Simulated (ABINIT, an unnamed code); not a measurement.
# How the form of the self-energy moves the gap of CsHgF3 (Pm-3m)

Wanted: the gap of CsHgF3 (Pm-3m) under several approximations, with cost.

Method: LDA and many-body steps on it, plane waves, in ABINIT 10.8.3.

Report form: the programs' logs are mostly left out.

## Step 1: Starting point

The structure is cubic, space group Pm-3m (No. 221). Conventional cell: a = 4.570 Å, b = 4.570 Å, c = 4.570 Å, α = 90.00°, β = 90.00°, γ = 90.00°. Cs has 12 F at 3.23 Å nearest. Nearest to Hg lie 6 F at 2.29 Å. F has 2 Hg at 2.29 Å and 4 Cs at 3.23 Å nearest. Farther neighbours and most contacts between anions are not listed.

The cell and positions come from the Crystallography Open Database and are kept as given unless a step says otherwise. Spin-orbit coupling is left out unless a step names it.

## Step 2: Empty states on the mesh, 2×2×2 mesh, 198 bands

This step: ABINIT 10.8.3; DFT, LDA, plane waves, norm-conserving pseudopotentials.

The sums over transitions need many empty states on a uniform mesh; this step solves for them.

File run.abi:

```
acell 3*1.0 Angstrom
rprim 
  4.570000000000 0.000000000000 0.000000000000
  0.000000000000 4.570000000000 0.000000000000
  0.000000000000 0.000000000000 4.570000000000
ntypat 3
znucl 55 80 9
natom 5
typat 1 2 3 3 3
xred 
  0.000000000000 0.000000000000 0.000000000000
  0.500000000000 0.500000000000 0.500000000000
  0.000000000000 0.500000000000 0.500000000000
  0.500000000000 0.000000000000 0.500000000000
  0.500000000000 0.500000000000 0.000000000000
pp_dirpath "pseudos"
pseudos "Cs.upf, Hg.upf, F.upf"
ecut 36
ngkpt 2 2 2
nshiftk 1
shiftk 0 0 0
kptopt 1
chksymbreak 0
iscf -2
irdden 1
istwfk *1
nband 198
nbdbuf 18
tolwfr 1e-09
nstep 60
prtvol 0
indata_prefix "in"
outdata_prefix "out"
tmpdata_prefix "tmp"
```

On the command line:

```bash
> OMP_NUM_THREADS=1 mpirun -n 4 abinit run.abi > log
```

Elapsed: 66 s, on 4 MPI ranks of Arm Neoverse V1, shared host; peak memory 0.44 GiB.

This step gave:

```yaml
gap: 0.4452 eV
k_of_the_valence_top: 0.5, 0.5, 0
k_of_the_conduction_bottom: 0, 0, 0
least_direct_gap: 2.582 eV
k_points_computed: 4
lowest_point_of_the_top_converged_band_above_the_valence_top: 70.9586 eV
```

On this mesh the gap is 0.445 eV.

The density comes from a self-consistent run that is not shown.

## Step 3: Screening, 2×2×2 mesh, 88 bands, screening to 114.3 eV

The RPA dielectric matrix is built and inverted for each q.

This step: RPA screening on LDA, plane waves, norm-conserving pseudopotentials.

run.abi: that of step 2 with these lines changed.

```diff
@@ -23,10 +23,11 @@
 chksymbreak 0
-iscf -2
-irdden 1
 istwfk *1
-nband 198
-nbdbuf 18
-tolwfr 1e-09
-nstep 60
-prtvol 0
+occopt 1
+irdwfk 1
+optdriver 3
+nband 88
+ecuteps 4.2
+inclvkb 2
+awtr 1
+symchi 1
 indata_prefix "in"
```

Elapsed: 16 s, on 4 MPI ranks; peak memory 0.99 GiB.

Numbers from this step:

| Quantity | Value |
| --- | --- |
| ε∞ with local fields, on this mesh, along the program's q direction | 3.357 |
| the same without local fields | 3.603 |
| plasma frequency | 26.88 eV |
| plane waves in the screening matrix | 251 |

Local fields lower ε∞ by 7 %. On a Γ-centred mesh this coarse the value itself is usually too large, while a short band sum pulls it down.

## Step 4: G0W0, Godby-Needs plasmon pole

The self-energy is evaluated for the states that the input lists, and the levels follow from it, in one-shot runs by the linearised quasiparticle equation.

This step: G0W0 on LDA, plane waves, norm-conserving pseudopotentials.

run.abi: that of step 3 with these lines changed.

```diff
@@ -26,8 +26,17 @@
 irdwfk 1
-optdriver 3
+optdriver 4
 nband 88
+gwcalctyp 0
+ecutsigx 36
+symsigma 1
+nkptgw 2
+kptgw 
+  0.5000000000 0.5000000000 0.0000000000
+  0.0000000000 0.0000000000 0.0000000000
+bdgw 
+  23 27
+  23 28
 ecuteps 4.2
-inclvkb 2
-awtr 1
-symchi 1
+irdscr 1
+ppmodel 1
 indata_prefix "in"
```

It took 8.4 s on 4 MPI ranks; peak memory 0.81 GiB.

Numbers from this step:

| Quantity | Value |
| --- | --- |
| G0W0 gap on the points computed | 2.372 eV |
| starting gap on the mesh | 0.4452 eV |
| k of the valence top | 0.5, 0.5, 0 |
| k of the conduction bottom | 0, 0, 0 |
| Z at the valence top | 0.791 |
| Z at the conduction bottom | 0.841 |
| least direct G0W0 gap on the computed points | 5.122 eV |

The gap on the mesh goes from 0.45 eV to 2.37 eV, a correction of +1.93 eV.

## Step 5: G0W0, Hybertsen-Louie plasmon pole

run.abi: that of step 4 with these lines changed.

```diff
@@ -40,3 +40,3 @@
 irdscr 1
-ppmodel 1
+ppmodel 2
 indata_prefix "in"
```

Wall time 8.2 s (4 MPI ranks); peak memory 0.8 GiB.

This step gave:

```
G0W0 gap on the points computed              : 2.504 eV
starting gap on the mesh                     : 0.4452 eV
k of the valence top                         : 0.5, 0.5, 0
k of the conduction bottom                   : 0, 0, 0
Z at the valence top                         : 0.874
Z at the conduction bottom                   : 0.892
least direct G0W0 gap on the computed points : 5.845 eV
```

Against G0W0 in ABINIT (2×2×2 mesh, 88 bands, screening to 114.3 eV, Godby-Needs plasmon pole), the gap moves by +0.132 eV.

## Step 6: G0W0, Engel-Farid plasmon pole

run.abi: that of step 5 with these lines changed.

```diff
@@ -40,3 +40,3 @@
 irdscr 1
-ppmodel 2
+ppmodel 4
 indata_prefix "in"
```

The job ended after 6.1 s (4 MPI ranks; peak memory 0.53 GiB; 24 s of CPU time).

Numbers from this step:

| Quantity | Value |
| --- | --- |
| G0W0 gap on the points computed | 2.168 eV |
| starting gap on the mesh | 0.4452 eV |
| k of the valence top | 0.5, 0.5, 0 |
| k of the conduction bottom | 0, 0, 0 |
| least direct G0W0 gap on the computed points | 5.055 eV |

Against G0W0 in ABINIT (2×2×2 mesh, 88 bands, screening to 114.3 eV, Godby-Needs plasmon pole), the gap moves by −0.204 eV.

## Step 7: One-shot Hartree-Fock

This step: one-shot Hartree-Fock on LDA, plane waves, norm-conserving pseudopotentials.

run.abi: that of step 6 with these lines changed.

```diff
@@ -27,4 +27,4 @@
 optdriver 4
-nband 88
-gwcalctyp 0
+nband 29
+gwcalctyp 5
 ecutsigx 36
@@ -38,5 +38,4 @@
   23 28
-ecuteps 4.2
-irdscr 1
-ppmodel 4
+ixc_sigma 40
+fftgw 31
 indata_prefix "in"
```

Elapsed: 4.5 s, on 4 MPI ranks; peak memory 0.21 GiB; 18 s of CPU time.

Numbers from this step:

```
quasiparticle gap on the points computed              : 10.45 eV
starting gap on the mesh                              : 0.4452 eV
k of the valence top                                  : 0.5, 0.5, 0
k of the conduction bottom                            : 0, 0, 0
least direct quasiparticle gap on the computed points : 14.07 eV
```

Against G0W0 in ABINIT (2×2×2 mesh, 88 bands, screening to 114.3 eV, Godby-Needs plasmon pole), the gap moves by +8.078 eV.

## Step 8: Screening, 2×2×2 mesh, 88 bands, screening to 114.3 eV

This step: RPA screening on LDA, plane waves, norm-conserving pseudopotentials.

run.abi: that of step 7 with these lines changed.

```diff
@@ -26,16 +26,14 @@
 irdwfk 1
-optdriver 4
-nband 29
-gwcalctyp 5
-ecutsigx 36
-symsigma 1
-nkptgw 2
-kptgw 
-  0.5000000000 0.5000000000 0.0000000000
-  0.0000000000 0.0000000000 0.0000000000
-bdgw 
-  23 27
-  23 28
-ixc_sigma 40
-fftgw 31
+optdriver 3
+nband 88
+ecuteps 4.2
+inclvkb 2
+awtr 1
+symchi 1
+gwcalctyp 2
+nfreqre 16
+freqremax 40 eV
+nfreqim 8
+spmeth 1
+nomegasf 120
 indata_prefix "in"
```

Elapsed: 19 s, on 4 MPI ranks; peak memory 1.4 GiB.

Numbers from this step:

* ε∞ with local fields, on this mesh, along the program's q direction: 3.412
* the same without local fields: 3.660
* plasma frequency: 26.88 eV
* plane waves in the screening matrix: 251

## Step 9: G0W0, contour deformation

This step: G0W0 on LDA, plane waves, norm-conserving pseudopotentials.

run.abi: that of step 8 with these lines changed.

```diff
@@ -26,14 +26,16 @@
 irdwfk 1
-optdriver 3
+optdriver 4
 nband 88
+gwcalctyp 2
+ecutsigx 36
+symsigma 1
+nkptgw 2
+kptgw 
+  0.5000000000 0.5000000000 0.0000000000
+  0.0000000000 0.0000000000 0.0000000000
+bdgw 
+  23 27
+  23 28
 ecuteps 4.2
-inclvkb 2
-awtr 1
-symchi 1
-gwcalctyp 2
-nfreqre 16
-freqremax 40 eV
-nfreqim 8
-spmeth 1
-nomegasf 120
+irdscr 1
 indata_prefix "in"
```

It took 6.9 s on 4 MPI ranks; peak memory 1 GiB; 27 s of CPU time.

This step gave:

```
G0W0 gap on the points computed              : 2.240 eV
starting gap on the mesh                     : 0.4452 eV
k of the valence top                         : 0.5, 0.5, 0
k of the conduction bottom                   : 0, 0, 0
least direct G0W0 gap on the computed points : 4.897 eV
```

Against G0W0 in ABINIT (2×2×2 mesh, 88 bands, screening to 114.3 eV, Godby-Needs plasmon pole), the gap moves by −0.132 eV.

## Step 10: Side by side

Times are wall times on 4 MPI ranks of Arm Neoverse V1, shared host, good to a factor of about two. A run's time includes the screening step that it read.

```csv
run,mesh,bands,screening cutoff (eV),DFT gap (eV),gap on the mesh (eV),direct (eV),ε∞ used,time
"G0W0, Godby-Needs plasmon pole",2×2×2,88,114.3,0.445,2.372,5.122,3.36,24 s
"G0W0, Hybertsen-Louie plasmon pole",2×2×2,88,114.3,0.445,2.504,5.845,3.36,24 s
"G0W0, Engel-Farid plasmon pole",2×2×2,88,114.3,0.445,2.168,5.055,3.36,22 s
one-shot Hartree-Fock,2×2×2,-,-,0.445,10.450,14.075,-,4.5 s
"G0W0, contour deformation",2×2×2,88,114.3,0.445,2.240,4.897,3.41,26 s
```

## Step 11: What came out

```
G0W0, Godby-Needs plasmon pole     : 2.372 eV
G0W0, Hybertsen-Louie plasmon pole : 2.504 eV
G0W0, Engel-Farid plasmon pole     : 2.168 eV
one-shot Hartree-Fock              : 10.450 eV
G0W0, contour deformation          : 2.240 eV
known limits                       : not at the basis limit; d shell near the gap, gap tends to lie low; no spin-orbit coupling; coarse k mesh
```

In words: G0W0, Hybertsen-Louie plasmon pole: +0.132 eV against G0W0, Godby-Needs plasmon pole. G0W0, Engel-Farid plasmon pole: −0.204 eV against G0W0, Godby-Needs plasmon pole. One-shot Hartree-Fock: +8.078 eV against G0W0, Godby-Needs plasmon pole. G0W0, contour deformation: −0.132 eV against G0W0, Godby-Needs plasmon pole. Bare exchange alone opens the gap to 10.45 eV; against G0W0, correlation takes back 8.08 eV. Bands and cutoff are finite, so the gap is not at the basis limit. The miss can reach some tenths of an eV and take either sign; the mesh is an error of its own. In the G0W0 runs levels were corrected at 2 k points alone, so a gap called «on the mesh» is the least over those, and an edge elsewhere would be missed. The 2×2×2 mesh is coarse for this cell, which bears on the long-range parts of exchange and screening. This is the ideal cubic cell; many perovskites, halides above all, are cubic only on average, and local tilts or off-centring can widen the gap. A d shell, filled or nearly so, lies near the gap. One-shot GW converges very slowly in bands there, not always from below, and on a semilocal start the gap tends to come out low; starts rich in exact exchange can overshoot instead. The many-body steps are scalar-relativistic: spin-orbit coupling is not in them.

[Paths, hosts, dates, memory and timing lines, banners, echoed tables and standing remarks are left out of the program output.]

[Logs are printed without paths, hosts, clocks, repeated set-up lines and the standing remarks that a program may print on its own settings, such as how far it seeks lower states.]

[Runs of the session that timed out or met a known fault of the program may be left out.]

[Hosts, paths, dates, database ids (printed as entryN), source tags and the programs' standing remarks are cut or masked in the printed files.]

[G0W0 gaps are taken among the corrected bands and points alone; a level outside them can change the order at an edge.]

[Where the unnamed code stands beside ABINIT at settings called matched, ABINIT's density can come from a denser mesh and the files from another edition; pairs whose starting gaps differed by over 0.03 eV were left out, so agreement reads better than it is.]
